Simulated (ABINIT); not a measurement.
# LiH (Fm-3m): G0W0 in ABINIT against the bands in the screening

Wanted: the cheapest bands in the screening that holds the gap of LiH (Fm-3m).

Calculated with ABINIT 10.8.3; PBE and many-body steps on it, plane waves.

The database entry behind the starting cell differs from later determinations by our own check (the deuteride, about 0.2 % short), so it need not match the best structure at ambient conditions.

## 1. Set-up

The structure is cubic, space group Fm-3m (No. 225). The conventional cell has a = 4.074 Å, b = 4.074 Å, c = 4.074 Å, α = 90.00°, β = 90.00°, γ = 90.00°. Nearest to Li lie 6 H at 2.04 Å. Nearest to H lie 6 Li at 2.04 Å. Farther neighbours are not listed.

Structure file:

```cif
data_structure
_symmetry_space_group_name_H-M 'P 1'
_symmetry_Int_Tables_number 1
_cell_length_a 2.8804
_cell_length_b 2.8804
_cell_length_c 2.8804
_cell_angle_alpha 60.000
_cell_angle_beta 60.000
_cell_angle_gamma 60.000
_cell_volume 16.90
loop_
_atom_site_label
_atom_site_type_symbol
_atom_site_fract_x
_atom_site_fract_y
_atom_site_fract_z
_atom_site_occupancy
Li1 Li 0.00000 0.00000 0.00000 1
H2 H 0.50000 0.50000 0.50000 1
```

The cell and positions come from the Crystallography Open Database and are kept as given unless a step says otherwise.

## 2. Screening, 6×6×6 mesh, 10 bands, screening to 130.6 eV

This step: ABINIT 10.8.3; RPA screening on PBE, plane waves, norm-conserving pseudopotentials.

The RPA dielectric matrix is built and inverted for each q.

Input file run.abi:

```
acell 3*1.0 Angstrom
rprim 
  0.000000000000 2.036750000000 2.036750000000
  2.036750000000 -0.000000000000 2.036750000000
  2.036750000000 2.036750000000 -0.000000000000
ntypat 2
znucl 3 1
natom 2
typat 1 2
xred 
  0.000000000000 0.000000000000 0.000000000000
  0.500000000000 0.500000000000 0.500000000000
pp_dirpath "pseudos"
pseudos "Li.upf, H.upf"
ecut 33
ngkpt 6 6 6
nshiftk 1
shiftk 0 0 0
kptopt 1
chksymbreak 0
istwfk *1
occopt 1
irdwfk 1
optdriver 3
nband 10
ecuteps 4.8
inclvkb 2
awtr 1
symchi 1
indata_prefix "in"
outdata_prefix "out"
tmpdata_prefix "tmp"
```

Started as:

```sh
> OMP_NUM_THREADS=1 mpirun -n 4 abinit run.abi > log
```

Log:

```text
.Version 10.8.3 of ABINIT. v10.8.2 released Aug 2026.

 Symmetries : space group Fm -3 m (#225); Bravais cF (face-center cubic)
[... echo of the input left out ...]
== DATASET  1 ==================================================================
-   mpi_nproc: 4, omp_nthreads: 1 (-1 if OMP is not activated)

--- !DatasetInfo
iteration_state: {dtset: 1, }
dimensions: {natom: 2, nkpt: 16, mband: 10, nsppol: 1, nspinor: 1, nspden: 1, mpw: 1056, }
cutoff_energies: {ecut:  33.0, pawecutdg:  -1.0, }
electrons: {nelect:   4.00000000E+00, charge:   0.00000000E+00, occopt:   1.00000000E+00, tsmear:   1.00000000E-02, }

 SCREENING: Calculation of the susceptibility and dielectric matrices

 Based on a program developped by R.W. Godby, V. Olevano, G. Onida, and L. Reining.
 Incorporated in ABINIT by V. Olevano, G.-M. Rignanese, and M. Torrent.
.Using double precision arithmetic ; gwpc =  8

[... cell and pseudopotentials left out ...]
--------------------------------------------------------------------------------

 ==== K-mesh for the wavefunctions ====
 Number of points in the irreducible wedge :    16
[... list of points left out ...]
 Together with 48 symmetry operations and time-reversal symmetry
 yields   216 points in the full Brillouin Zone.

 ==== Q-mesh for the screening function ====
 Number of points in the irreducible wedge :    16
[... list of points left out ...]
 Together with 48 symmetry operations and time-reversal symmetry
 yields   216 points in the full Brillouin Zone.

 setmesh: FFT mesh size selected  =    20x   20x   20
          total number of points  =         8000

 vcoul_init : cutoff-mode = AUXILIARY_FUNCTION
 q-points for optical limit:   1
     1)      0.000010    0.000020    0.000030

- screening: taking advantage of time-reversal symmetry
- Maximum band index for partially occupied states nbvw = 2
- Remaining bands to be divided among processors   nbcw = 8
- Number of bands treated by each node ~2

 Number of electrons calculated from density =    4.0000; Expected =    4.0000
 average of density, n =  0.035077
 r_s =    1.8951
 omega_plasma =   18.0662 [eV]

 calculating chi0 at frequencies [eV] :
  1    0.000000E+00    0.000000E+00
  2    0.000000E+00    1.806615E+01

--------------------------------------------------------------------------------
  q-point number  1        q = ( 0.000000, 0.000000, 0.000000) [r.l.u.]
--------------------------------------------------------------------------------
[... chi0 elements left out ...]
 For q-point:  0.000010 0.000020 0.000030
  dielectric constant =   4.1594
  dielectric constant without local fields =   4.5760

  Average fulfillment of the sum rule on Im[epsilon] for q-point    1 :     27.34  [%]
[... wings left out ...]
  q-point number  2        q = ( 0.166667, 0.000000, 0.000000) [r.l.u.]
--------------------------------------------------------------------------------
[... chi0 elements left out ...]
  Average fulfillment of the sum rule on Im[epsilon] for q-point    2 :     65.02  [%]

 [... 14 further q-points ...]
```

Run time: 3.1 s. Hardware: 4 MPI ranks of Arm Neoverse N1, shared host; peak memory 0.3 GiB; 12 s of CPU time.

Numbers from this step:

```yaml
eps_infinity_with_local_fields_on_this_mesh_along_the_program_s_q_direction: 4.159
the_same_without_local_fields: 4.576
plasma_frequency: 18.07 eV
plane_waves_in_the_screening_matrix: 59
```

Local fields lower ε∞ by 9 %.

## 3. 10 bands

The self-energy is evaluated for the states that the input lists, and the levels follow from it, in one-shot runs by the linearised quasiparticle equation.

This step: G0W0 on PBE, plane waves, norm-conserving pseudopotentials.

run.abi, as its differences from that of step 2:

```diff
@@ -23,8 +23,17 @@
 irdwfk 1
-optdriver 3
-nband 10
+optdriver 4
+nband 29
+gwcalctyp 0
+ecutsigx 33
+symsigma 1
+nkptgw 2
+kptgw 
+  0.5000000000 0.5000000000 0.0000000000
+  0.0000000000 0.0000000000 0.0000000000
+bdgw 
+  1 5
+  1 6
 ecuteps 4.8
-inclvkb 2
-awtr 1
-symchi 1
+irdscr 1
+ppmodel 1
 indata_prefix "in"
```

Log:

```text
.Version 10.8.3 of ABINIT. v10.8.2 released Aug 2026.

 Symmetries : space group Fm -3 m (#225); Bravais cF (face-center cubic)
[... echo of the input left out ...]
== DATASET  1 ==================================================================
-   mpi_nproc: 4, omp_nthreads: 1 (-1 if OMP is not activated)

--- !DatasetInfo
iteration_state: {dtset: 1, }
dimensions: {natom: 2, nkpt: 16, mband: 29, nsppol: 1, nspinor: 1, nspden: 1, mpw: 1056, }
cutoff_energies: {ecut:  33.0, pawecutdg:  -1.0, }
electrons: {nelect:   4.00000000E+00, charge:   0.00000000E+00, occopt:   1.00000000E+00, tsmear:   1.00000000E-02, }

 SIGMA: Calculation of the GW corrections

 Based on a program developped by R.W. Godby, V. Olevano, G. Onida, and L. Reining.
 Incorporated in ABINIT by V. Olevano, G.-M. Rignanese, and M. Torrent.
.Using double precision arithmetic ; gwpc =  8

[... cell and pseudopotentials left out ...]
--------------------------------------------------------------------------------

 ==== K-mesh for the wavefunctions ====
 Number of points in the irreducible wedge :    16
[... list of points left out ...]
 Together with 48 symmetry operations and time-reversal symmetry
 yields   216 points in the full Brillouin Zone.

 ==== Q-mesh for screening function ====
 Number of points in the irreducible wedge :    16
[... list of points left out ...]
 Together with 48 symmetry operations and time-reversal symmetry
 yields   216 points in the full Brillouin Zone.

 vcoul_init : cutoff-mode = AUXILIARY_FUNCTION
 q-points for optical limit:   1
     1)      0.000010    0.000020    0.000030
 setmesh: FFT mesh size selected  =    30x   30x   30
          total number of points  =        27000

 Number of electrons calculated from density =    4.0000; Expected =    4.0000
 average of density, n =  0.035077
 r_s =    1.8951
 omega_plasma =   18.0662 [eV]

 === KS Band Gaps ===
  >>>> For spin  1
   Minimum direct gap =   3.0221 [eV], located at k-point      :   0.5000  0.5000  0.0000
   Fundamental gap    =   3.0221 [eV], Top of valence bands at :   0.5000  0.5000  0.0000
                                       Bottom of conduction at :   0.5000  0.5000  0.0000
 SIGMA fundamental parameters:
 PLASMON POLE MODEL  1
 number of plane-waves for SigmaX                 1037
 number of plane-waves for SigmaC and W             59
 number of plane-waves for wavefunctions          1037
 number of bands                                    29
 number of independent spin polarizations            1
 number of spinorial components                      1
 number of k-points in IBZ                          16
 number of q-points in IBZ                          16
 number of symmetry operations                      48
 number of k-points in BZ                          216
 number of q-points in BZ                          216
 number of frequencies for dSigma/dE                 9
 frequency step for dSigma/dE [eV]                0.25
 number of omega for Sigma on real axis              0
 max omega for Sigma on real axis  [eV]           0.00
 zcut for avoiding poles [eV]                     0.10

 EPSILON^-1 parameters (SCR file):
 dimension of the eps^-1 matrix on file             59
 dimension of the eps^-1 matrix used                59
 number of plane-waves for wavefunctions          1037
 number of bands                                    10
 number of q-points in IBZ                          16
 number of frequencies                               2
 number of real frequencies                          1
 number of imag frequencies                          1

 matrix elements of self-energy operator (all in [eV])

 Perturbative Calculation

--- !SelfEnergy_ee
iteration_state: {dtset: 1, }
kpoint     : [   0.500,    0.500,    0.000, ]
spin       : 1
KS_gap     :    3.022
QP_gap     :    4.782
Delta_QP_KS:    1.760
data: !SigmaeeData |
     Band     E0 <VxcDFT>   SigX SigC(E0)      Z dSigC/dE  Sig(E)    E-E0       E
        1 -44.599 -25.708 -39.768   4.922   0.776  -0.289 -32.794  -7.086 -51.685
        2  -0.348 -11.307 -14.604   1.986   0.771  -0.297 -12.318  -1.011  -1.359
        3   2.674  -7.646  -3.654  -3.069   0.811  -0.233  -6.897   0.749   3.423
        4  10.239  -8.235  -2.665  -4.207   0.780  -0.281  -7.171   1.064  11.303
        5  10.239  -8.235  -2.665  -4.207   0.780  -0.281  -7.171   1.064  11.303

--- !SelfEnergy_ee
iteration_state: {dtset: 1, }
kpoint     : [   0.000,    0.000,    0.000, ]
spin       : 1
KS_gap     :   20.729
QP_gap     :   22.892
Delta_QP_KS:    2.163
data: !SigmaeeData |
     Band     E0 <VxcDFT>   SigX SigC(E0)      Z dSigC/dE  Sig(E)    E-E0       E
        1 -44.649 -25.626 -39.706   4.932   0.777  -0.287 -32.734  -7.109 -51.758
        2  -5.602  -9.916 -15.613   3.774   0.711  -0.407 -11.282  -1.366  -6.968
        3  15.128 -11.719  -4.658  -5.836   0.650  -0.538 -10.922   0.797  15.924
        4  17.057  -8.963  -2.437  -4.949   0.699  -0.431  -7.861   1.102  18.158
        5  17.057  -8.963  -2.437  -4.949   0.699  -0.431  -7.861   1.102  18.158
        6  17.057  -8.963  -2.437  -4.949   0.699  -0.431  -7.861   1.102  18.158

== END DATASET(S) ==============================================================
================================================================================

 -outvars: echo values of variables after computation  --------
           etotal      0.0000000000E+00
            nband          29
             nkpt          16
          spgroup         225
 [... the other variables as echoed above ...]

 Calculation completed.
```

Wall time 3.1 s (4 MPI ranks); peak memory 0.37 GiB.

This step gave:

```yaml
g0w0_gap_on_the_points_computed: 4.782 eV
starting_gap_on_the_mesh: 3.022 eV
k_of_the_valence_top: 0.5, 0.5, 0
k_of_the_conduction_bottom: 0.5, 0.5, 0
z_at_the_valence_top: 0.771
z_at_the_conduction_bottom: 0.811
least_direct_g0w0_gap_on_the_computed_points: 4.782 eV
```

The gap on the mesh goes from 3.02 eV to 4.78 eV, a correction of +1.76 eV.

## 4. Screening, 6×6×6 mesh, 29 bands, screening to 130.6 eV

This step: RPA screening on PBE, plane waves, norm-conserving pseudopotentials.

run.abi, as its differences from that of step 3:

```diff
@@ -23,17 +23,8 @@
 irdwfk 1
-optdriver 4
+optdriver 3
 nband 29
-gwcalctyp 0
-ecutsigx 33
-symsigma 1
-nkptgw 2
-kptgw 
-  0.5000000000 0.5000000000 0.0000000000
-  0.0000000000 0.0000000000 0.0000000000
-bdgw 
-  1 5
-  1 6
 ecuteps 4.8
-irdscr 1
-ppmodel 1
+inclvkb 2
+awtr 1
+symchi 1
 indata_prefix "in"
```

Log:

```text
.Version 10.8.3 of ABINIT. v10.8.2 released Aug 2026.

 Symmetries : space group Fm -3 m (#225); Bravais cF (face-center cubic)
[... echo of the input left out ...]
== DATASET  1 ==================================================================
-   mpi_nproc: 4, omp_nthreads: 1 (-1 if OMP is not activated)

--- !DatasetInfo
iteration_state: {dtset: 1, }
dimensions: {natom: 2, nkpt: 16, mband: 29, nsppol: 1, nspinor: 1, nspden: 1, mpw: 1056, }
cutoff_energies: {ecut:  33.0, pawecutdg:  -1.0, }
electrons: {nelect:   4.00000000E+00, charge:   0.00000000E+00, occopt:   1.00000000E+00, tsmear:   1.00000000E-02, }

 SCREENING: Calculation of the susceptibility and dielectric matrices

 Based on a program developped by R.W. Godby, V. Olevano, G. Onida, and L. Reining.
 Incorporated in ABINIT by V. Olevano, G.-M. Rignanese, and M. Torrent.
.Using double precision arithmetic ; gwpc =  8

[... cell and pseudopotentials left out ...]
--------------------------------------------------------------------------------

 ==== K-mesh for the wavefunctions ====
 Number of points in the irreducible wedge :    16
[... list of points left out ...]
 Together with 48 symmetry operations and time-reversal symmetry
 yields   216 points in the full Brillouin Zone.

 ==== Q-mesh for the screening function ====
 Number of points in the irreducible wedge :    16
[... list of points left out ...]
 Together with 48 symmetry operations and time-reversal symmetry
 yields   216 points in the full Brillouin Zone.

 setmesh: FFT mesh size selected  =    20x   20x   20
          total number of points  =         8000

 vcoul_init : cutoff-mode = AUXILIARY_FUNCTION
 q-points for optical limit:   1
     1)      0.000010    0.000020    0.000030

- screening: taking advantage of time-reversal symmetry
- Maximum band index for partially occupied states nbvw = 2
- Remaining bands to be divided among processors   nbcw = 27
- Number of bands treated by each node ~6

 Number of electrons calculated from density =    4.0000; Expected =    4.0000
 average of density, n =  0.035077
 r_s =    1.8951
 omega_plasma =   18.0662 [eV]

 calculating chi0 at frequencies [eV] :
  1    0.000000E+00    0.000000E+00
  2    0.000000E+00    1.806615E+01

--------------------------------------------------------------------------------
  q-point number  1        q = ( 0.000000, 0.000000, 0.000000) [r.l.u.]
--------------------------------------------------------------------------------
[... chi0 elements left out ...]
 For q-point:  0.000010 0.000020 0.000030
  dielectric constant =   4.1820
  dielectric constant without local fields =   4.5857

  Average fulfillment of the sum rule on Im[epsilon] for q-point    1 :     69.92  [%]
[... wings left out ...]
  q-point number  2        q = ( 0.166667, 0.000000, 0.000000) [r.l.u.]
--------------------------------------------------------------------------------
[... chi0 elements left out ...]
  Average fulfillment of the sum rule on Im[epsilon] for q-point    2 :     85.24  [%]

 [... 14 further q-points ...]
```

It took 5.2 s on 4 MPI ranks; peak memory 0.34 GiB; 21 s of CPU time.

Numbers from this step:

| Property | Result |
| --- | --- |
| ε∞ with local fields, on this mesh, along the program's q direction | 4.182 |
| the same without local fields | 4.586 |
| plasma frequency | 18.07 eV |
| plane waves in the screening matrix | 59 |

[end of part 1 of 2]

[Paths, hosts, dates, memory and timing lines, banners, echoed tables and standing remarks are left out of the program output.]

[Logs are printed without paths, hosts, clocks, repeated set-up lines and the standing remarks that a program may print on its own settings, such as how far it seeks lower states.]

[Runs of the session that timed out or met a known fault of the program may be left out.]

[Hosts, paths, dates, database ids (printed as entryN), source tags and the programs' standing remarks are cut or masked in the printed files.]

[G0W0 gaps are taken among the corrected bands and points alone; a level outside them can change the order at an edge.]

[Where the unnamed code stands beside ABINIT at settings called matched, ABINIT's density can come from a denser mesh and the files from another edition; pairs whose starting gaps differed by over 0.03 eV were left out, so agreement reads better than it is.]
